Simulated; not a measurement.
# Bands by layer and vacuum level of the (311) face of fcc Ca (9-atom slab), part 2 of 2

How far below the vacuum do the levels of the (311) face of fcc Ca (9-atom slab) lie, and where along the normal do they sit?

DFT, LDA, plane-wave PAW, default files, scalar-relativistic.

So far, work function, upper face (eV): step 3 (relaxation) 2.84.

### Step 4. Layer-resolved bands, DOS and potential (continued)

Simulated valence spectra by photon energy, shown to 13 eV, since a deeper line would dwarf them at some energies; the 100 % can be that line's tail at the edge; this run's widths, added to any smearing of the DOS itself: Gaussian 0.2 eV, Lorentzian 0.1 eV plus 0.03 an eV of depth. The intensity by binding energy, zero at the Fermi level; values in % of the maximum within 13 eV:

```
binding energy (eV)  21.2 eV  150 eV  250 eV  1486.7 eV  8047.8 eV
               -1.0    0.883    1.44    2.03       2.45       1.45
               -0.5     2.65    3.27    3.93       3.94       2.76
                0.0     68.8    68.0    67.0       34.8       26.8
                0.5     60.2    67.3    75.5       88.9       85.4
                1.0     29.1    39.2    51.2       94.2       95.5
                1.5     13.4    23.2    34.5       79.6       81.7
                2.0     6.85    15.0    24.6       63.9       66.0
                2.5     3.99    11.0    19.1       53.0       54.7
                3.0     2.19    6.82    12.5       37.0       38.2
                3.5     1.30    4.51    8.64       26.3       27.2
                4.0    0.462    1.90    3.72       9.90       9.33
                4.5    0.176    1.12    2.16       3.65       2.18
                5.0    0.119    1.03    2.01       3.00       1.36
                5.5   0.0901    1.02    2.02       2.84       1.08
                6.0   0.0713    1.04    2.07       2.83      0.945
                6.5   0.0582    1.07    2.15       2.89      0.880
                7.0   0.0486    1.12    2.25       2.99      0.850
                7.5   0.0412    1.18    2.37       3.13      0.844
                8.0   0.0354    1.24    2.51       3.30      0.854
                8.5   0.0308    1.32    2.67       3.49      0.876
                9.0   0.0271    1.40    2.85       3.72      0.910
                9.5   0.0240    1.50    3.05       3.97      0.953
               10.0   0.0214    1.61    3.28       4.26       1.01
               10.5   0.0192    1.73    3.54       4.59       1.07
               11.0   0.0173    1.87    3.82       4.97       1.15
               11.5        -    2.03    4.15       5.40       1.23
               12.0        -    2.21    4.53       5.89       1.34
               12.5        -    2.41    4.96       6.45       1.46
```

Maxima picked by a test of local sharpness, so broad peaks and shoulders can be missing; peaks within 0.45 eV of a curve's cut are left out. Valence peaks, by row:

```
photon energy (eV)  binding energy (eV)  height (% of the maximum within 13 eV)  main shell  its share (%)
              21.2                 0.15                                     100      Ca 3d*          98.13
               150                23.35                                    1206       Ca 3p          99.99
               150                 0.15                                     100      Ca 3d*          91.53
               250                 23.3                                    2334       Ca 3p          99.99
               250                 0.15                                     100      Ca 3d*          83.99
              1487                 22.9                                    3092       Ca 3p          99.97
              1487                  0.8                                     100       Ca 4s          93.76
              8048                 22.9                                   702.2       Ca 3p          99.84
              8048                  0.8                                     100       Ca 4s          99.48
```

The planar mean, electrostatic potential oscillates, so the rows of the table below give means over windows of 1.43 Å about each position, cut where the curve ends. Its maxima inside the range that stand out by 2 % of the span (Å: eV): 8.4: -3.50, 9.9: -1.53, 11.3: -2.76, 12.9: -1.29, 14.6: -1.29, 16.2: -2.76, 17.6: -1.53, 19.0: -3.50. Its minima: 7.7: -4.49, 9.0: -4.34, 10.7: -4.10, 12.0: -4.18, 13.7: -3.81, 15.5: -4.18, 16.7: -4.10, 18.5: -4.34, 19.8: -4.49.

From the Fermi level. Table of planar mean, electrostatic potential by z; means over each step:

z (Å), planar mean, electrostatic potential (eV) and a bar from the least value:
```
     0.71       2.85 ##############################
     2.15       2.85 ##############################
     3.58       2.84 ##############################
     5.01       2.71 #############################
     6.44       1.22 #######################
     7.87      -3.68 #
     9.30      -3.13 ####
    10.73      -3.26 ###
    12.16      -3.13 ####
    13.59      -2.74 #####
    15.02      -2.76 #####
    16.45      -3.43 ##
    17.88      -2.79 #####
    19.31      -3.98 
    20.74       0.15 ##################
    22.17       2.61 #############################
    23.60       2.83 ##############################
    25.03       2.84 ##############################
    26.46       2.85 ##############################
```

Window up to 1.5 eV. Shell moments, by row:

```
element  shell  occupied states an atom  centre of occupied part (eV)  rms width of occupied part (eV)  centre up to the window's top (eV)  rms width up to the window's top (eV)
     Ca     4s                    1.516                        -1.764                            2.093                               -1.59                                  2.107
     Ca     3p                    5.987                        -22.98                           0.3176                              -22.98                                 0.3176
     Ca    3d*                   0.4886                       -0.5191                           0.5255                              0.6189                                 0.6197
```

Recipe: projected DOS times atomic cross section and asymmetry factor (unpolarised light, 90° from the beam), occupied states only, Fermi edge at 20 K, a Lorentzian width of 0.1 eV growing by 0.03 eV per eV of binding energy, and a resolution of 0.2 eV. Each atom is damped by exp[−depth/(λ cos θ)], θ = 75° from the normal, λ from the universal curve. Curves are cut 10 eV under the photon energy, above any shell that the free atom's threshold puts out of reach, or at the lower edge of the window: 11.2 eV at 21.2 eV, 25.5 eV at 150 eV, 25.5 eV at 250 eV, 25.5 eV at 1486.7 eV and 25.5 eV at 8047.8 eV. A star in tables and legends marks shells that hold the states left over by the projection (6.1 % of the filled ones), a stand-in for orbitals that the files don't project on. Matrix elements of the solid and inelastic losses aren't modelled, nor non-dipole terms, which matter above 3 keV.

Share of each shell in the spectrum's area (%), by photon energy:

```
 shell  21.2 eV  150 eV  250 eV  1486.7 eV  8047.8 eV
 Ca 4s      9.7     1.7     1.6        4.1       17.3
 Ca 3p      0.0    94.7    96.7       95.7       82.7
Ca 3d*     90.3     3.6     1.6        0.2        0.0
```

Cross sections used, in Mb an electron:

```
 shell  21.2 eV  150 eV  250 eV  1486.7 eV  8047.8 eV
 Ca 4s    0.084   0.010  0.0046     1.7e-4     3.2e-6
 Ca 3p        -    0.16   0.076     0.0011     5.2e-6
Ca 3d*      3.3   0.075   0.016     3.2e-5     2.4e-8
```

Regions along c: top from 17.6 to 23.8 Å, middle from 11.6 to 15.9 Å.

States with weight above 0.08 nearest the zero at (½,0) of the zone, within the window kept, -4.0 to 1.8 eV (levels that the program groups as degenerate share a row):

```
E (eV)  weight, total  weight, top  weight, middle
 -0.53           1.00         0.12            0.46
 -0.37           1.00         0.21            0.23
 -0.27           1.00         0.31            0.29
 -0.07           1.00         0.23            0.31
  0.12           1.00         0.28            0.20
  0.15           1.00         0.31            0.27
  0.19           1.00         0.15            0.38
  0.34           1.00         0.28            0.24
  0.47           1.00         0.26            0.17
  0.53           1.00         0.09            0.49
```

States with weight above 0.08 nearest the zero at Γ of the zone, within the window kept, -4.0 to 1.8 eV (levels that the program groups as degenerate share a row):

```
E (eV)  weight, total  weight, top  weight, middle
 -0.75           1.00         0.22            0.23
 -0.43           1.00         0.23            0.21
 -0.28           1.00         0.28            0.10
 -0.12           1.00         0.22            0.40
  0.01           1.00         0.17            0.53
  0.09           1.00         0.29            0.27
  0.33           1.00         0.22            0.35
  0.56           1.00         0.35            0.14
  0.57           1.00         0.28            0.27
  0.73           1.00         0.35            0.09
```

States with weight above 0.08 nearest the zero at (0,½) of the zone, within the window kept, -4.0 to 1.8 eV (levels that the program groups as degenerate share a row):

```
E (eV)  weight, total  weight, top  weight, middle
 -0.60           1.00         0.17            0.34
  0.07           1.00         0.32            0.17
  0.24           1.00         0.38            0.11
  0.39           1.00         0.22            0.30
  0.45           1.00         0.32            0.11
  0.64           1.00         0.28            0.24
  0.80           1.00         0.24            0.41
  1.03           1.00         0.41            0.11
  1.05           1.00         0.29            0.23
  1.08           1.00         0.36            0.12
```

States with weight above 0.08 nearest the zero at (½,½) of the zone, within the window kept, -4.0 to 1.8 eV (levels that the program groups as degenerate share a row):

```
E (eV)  weight, total  weight, top  weight, middle
 -0.53           1.00         0.12            0.46
 -0.37           1.00         0.21            0.23
 -0.27           1.00         0.31            0.29
 -0.07           1.00         0.23            0.31
  0.12           1.00         0.28            0.20
  0.15           1.00         0.31            0.27
  0.19           1.00         0.15            0.38
  0.34           1.00         0.28            0.24
  0.47           1.00         0.26            0.17
  0.53           1.00         0.09            0.49
```

The largest force component on a free atom is 0.007 eV/Å, so the atoms are at rest for these settings too. At the Fermi level the DOS is 11.88 states/eV a cell.

### Step 5. Before relaxation

The unrelaxed cell shows how much of the result comes from relaxation.

Input file input.yaml:

```yaml
crystal:
  lattice:
    - [3.951595536, 0.0, 0.0]
    - [-5.927393304, 6.552979858, 0.0]
    - [0.0, 0.0, 27.4797279843]
  atoms:
    - { symbol: Ca, position: [0.363636364, 0.575757576, 0.745266765] }
    - { symbol: Ca, position: [0.181818182, 0.121212121, 0.683950074] }
    - { symbol: Ca, position: [1.0, 0.666666667, 0.622633383] }
    - { symbol: Ca, position: [0.818181818, 0.212121212, 0.561316691] }
    - { symbol: Ca, position: [0.636363636, 0.757575758, 0.5] }
    - { symbol: Ca, position: [0.454545455, 0.303030303, 0.438683309] }
    - { symbol: Ca, position: [0.272727273, 0.848484848, 0.377366617] }
    - { symbol: Ca, position: [0.090909091, 0.393939394, 0.316049926] }
    - { symbol: Ca, position: [0.909090909, 0.939393939, 0.254733235] }
kpoints:
  mp_grid: { grid: [12, 12, 1] }
scf:
  occupations: { method: fermi_dirac, width: 0.05 }
  n_extra_bands: 23
hamiltonian:
  xc: lda
  pseudopotentials: { kind: paw }
output:
  forces: true
  write_potential: true
  volumetric_format: []
  efg: { contact_densities: true }
  dos:
    projected: true
    de: 0.05
    e_range: [-30, 12]
    method: { smearing: { sigma: 0.15, scheme: gaussian } }
  eigenstates:
    kpoints:
      - [0.5, 0.0, 0.0]
      - [0.46428571, 0.0, 0.0]
      - [0.42857143, 0.0, 0.0]
      - [0.39285714, 0.0, 0.0]
      - [0.35714286, 0.0, 0.0]
      - [0.32142857, 0.0, 0.0]
      # [... 38 more points ...]
      - [0.4, -0.4, 0.0]
      - [0.45, -0.45, 0.0]
    e_range: [-8.0, 4.0]
    unfold:
      supercell_matrix: [[1, 0, 0], [0, 1, 0], [0, 0, 1]]
      layers:
        axis: 3
        edges: [0.109171, 0.346708, 0.408025, 0.591975, 0.653291, 0.890828]
```

The run is started by

```console
$ dft run input.yaml --threads 4 --pin off --max-ram 8192MiB --backend cpu --events-out ev --progress --plain --runs-dir out
```

Elapsed: 70 s, on 4 threads of Arm Neoverse V2, shared host; peak memory 2.4 GiB.

This step gave:

```yaml
free_energy: -15951.1795 eV
energy_at_zero_smearing: -15951.1248 eV
smearing_term_ts: 0.1093 eV
fermi_energy: 1.318 eV
share_of_occupied_states_in_no_projected_shell: 0.0606 of the occupied states in the window
dos_at_the_fermi_level: 12.96 states/eV/cell
work_function_upper_face: 2.860 eV
work_function_lower_face: 2.860 eV
```

A(k,E), total over k along the path and E. Zero: Fermi level.

Ten even steps from '_' (0.0 eV⁻¹) to '@' (14.4 eV⁻¹), each cell a mean:
```
++**########******++++++==++++==++**####****++********++++++
********####**********####++++==++########************++++**
%%@@@@%%%%%%**++++++****##%%%%%%@@@@%%####**++++++**%%@@@@%%
##**++++++==++++==++++==++##%%@@##++++====++++====++**######
++====--::::::--==--::..--****##==--::::..::--==++==--==++++
====--::::....::--::....::----..::::........::::::::----==--
------::::::::::::::::..::--......::::::::::::::::::......--
::::--::::--::......::::::::....__..::::::::....____..__..::
____..--::..........::::..__........::::::::........__....__
______......__________::..____......::--::..________....____
________................::______........................____
__________......____....________________......____....______
____________..........____________________..........________
____________________________________________________________
____________________________________________________________
____________________________________________________________
____________________________________________________________
____________________________________________________________
____________________________________________________________
____________________________________________________________
____________________________________________________________
____________________________________________________________
```
Columns: k along the path (Å⁻¹) from 0 to 3.82 (not evenly spaced); rows upwards: E (eV) from -7.7 to 1.82.

Peaks of A(k,E) at the labelled points: for each region the eleven nearest the zero at most, each over 6 % of that point's highest, and the highest may be left out; weight and spread sum the levels within three half widths or 0.3 eV, so near peaks share levels. Peaks of the spectral function, the first 40 of 155 rows:

```
point  weight on  E (eV)  A (1/eV)  weight near the peak  rms spread of levels (eV)
(½,0)      total   -1.26     9.205                     4                      0.124
(½,0)      total    -1.1     7.051                     4                      0.124
(½,0)      total   -0.98     6.384                     4                      0.124
(½,0)      total   -0.64     5.567                     2                      0.125
(½,0)      total   -0.32     8.884                     3                      0.073
(½,0)      total     0.1     13.03                     5                      0.122
(½,0)      total    0.46     13.22                     8                       0.18
(½,0)      total    0.58     13.72                     8                      0.166
(½,0)      total    0.74     13.11                     7                      0.148
(½,0)      total    0.88     12.08                     6                      0.164
(½,0)      total     1.2     12.77                     5                      0.133
(½,0)        top   -1.26      1.11                 0.716                       0.12
(½,0)        top   -1.08     1.503                 0.716                       0.12
(½,0)        top   -0.98      1.64                 0.716                       0.12
(½,0)        top   -0.64     1.559                 0.405                      0.106
(½,0)        top    -0.3     2.087                 0.627                      0.064
(½,0)        top     0.1     3.103                 1.267                      0.126
(½,0)        top     0.4     2.813                 1.493                      0.168
(½,0)        top     0.6     3.316                 2.089                      0.157
(½,0)        top    0.74     4.692                 1.788                      0.115
(½,0)        top     1.2     3.243                 1.152                       0.13
(½,0)        top    1.56     1.686                 1.315                      0.198
(½,0)     middle   -1.26     4.588                 1.443                      0.096
(½,0)     middle   -0.64     1.486                 0.791                      0.114
(½,0)     middle   -0.38     3.427                 1.335                      0.134
(½,0)     middle     0.1     4.244                 1.527                      0.117
(½,0)     middle    0.48     4.778                 2.037                      0.133
(½,0)     middle    0.88     4.465                 1.873                      0.179
(½,0)     middle    1.14     4.013                 2.218                      0.157
(½,0)     middle    1.54     1.564                 0.637                      0.189
    Γ      total    -0.9     4.962                     2                      0.133
    Γ      total   -0.64     5.254                     3                      0.227
    Γ      total    -0.3     8.347                     3                      0.095
    Γ      total   -0.12     7.314                     5                      0.172
    Γ      total    0.04     8.317                     4                      0.137
    Γ      total    0.24     6.894                     5                      0.199
    Γ      total     0.5     9.215                     4                      0.171
    Γ      total    0.74     6.923                     5                      0.198
    Γ      total    0.94     11.08                     5                      0.148
    Γ      total    1.06     9.389                     5                      0.129
```

The planar mean, electrostatic potential oscillates, so the rows of the table below give means over windows of 1.72 Å about each position, cut where the curve ends. Its maxima inside the range that stand out by 2 % of the span (Å: eV): 7.9: -1.53, 9.6: -1.31, 11.2: -1.32, 12.9: -1.30, 14.6: -1.30, 16.3: -1.32, 17.9: -1.31, 19.6: -1.53. Its minima: 7.0: -4.06, 8.7: -3.87, 10.3: -3.82, 12.0: -3.87, 13.7: -3.88, 15.5: -3.87, 17.2: -3.82, 18.7: -3.87, 20.5: -4.06.

From the Fermi level. Table of planar mean, electrostatic potential by z; means over each step:

z (Å), planar mean, electrostatic potential (eV) and a bar from the least value:
```
     0.86       2.86 ##############################
     2.58       2.85 ##############################
     4.30       2.71 #############################
     6.02       0.16 ################
     7.74      -2.83 
     9.46      -2.62 #
    11.18      -2.64 #
    12.90      -2.64 #
    14.62      -2.64 #
    16.34      -2.63 #
    18.06      -2.62 #
    19.78      -2.83 
    21.50       0.30 ################
    23.22       2.72 #############################
    24.94       2.85 ##############################
    26.66       2.86 ##############################
```

Levels are drawn here with a half width of 0.08 eV, so heights of A(k,E) don't compare between steps with other widths.

Side by side:

```
                               quantity  this run  base run  difference
         work function, upper face (eV)    2.8598    2.8455      0.0143
         work function, lower face (eV)    2.8598    2.8455      0.0143
DOS at the Fermi level (states/eV/cell)    12.958    11.877        1.08
```

### Step 6. Summary of results

* work function: 2.85 eV

In words: The Fermi level of the (311) face of fcc Ca (9-atom slab) lies 2.85 eV below the vacuum. No level with weight over 0.3 between −3.0 and 1.8 eV at the labelled points has over 36 % of its weight in the top region and under 6 % in the middle, the test used here for a surface state; levels near these limits can still be surface states of a thicker slab. At 21.2 eV the valence spectrum has its highest listed peak within 10.8 eV at 0.1 eV (Ca 3d*). At 1486.7 eV the valence spectrum has its highest listed peak within 13 eV at 0.8 eV (Ca 4s), and the deeper Ca 3p line at 22.9 eV is higher still (without the spin–orbit splitting that a measurement shows). The shell named is the one with most of the intensity, cross sections included, not always the one with most states there. In the main run, from 1486.7 eV towards hard X-rays the Ca 4s share grows by 13 points, as its cross section falls more slowly with photon energy than those of the shells it gains on. With the starting positions, the work function stays within 0.02 eV. Small or evenly spaced maxima in the DOS and spectra can be ripples of the k-mesh or the slab's few quantum-well levels. The slab's own atoms span 12.1 Å, so bulk bands appear as a few quantum-well levels, and states of the two faces can mix.

[Logs are printed without paths, hosts, clocks, repeated set-up lines and the standing remarks that a program may print on its own settings, such as how far it seeks lower states.]

[Hosts, paths, dates, database ids (printed as entryN), source tags and the programs' standing remarks are cut or masked in the printed files.]

[Maps of the electrostatic potential energy from the program leave out the sawtooth potential of an applied field or a dipole correction, so their vacuum need not be flat; work functions include it.]
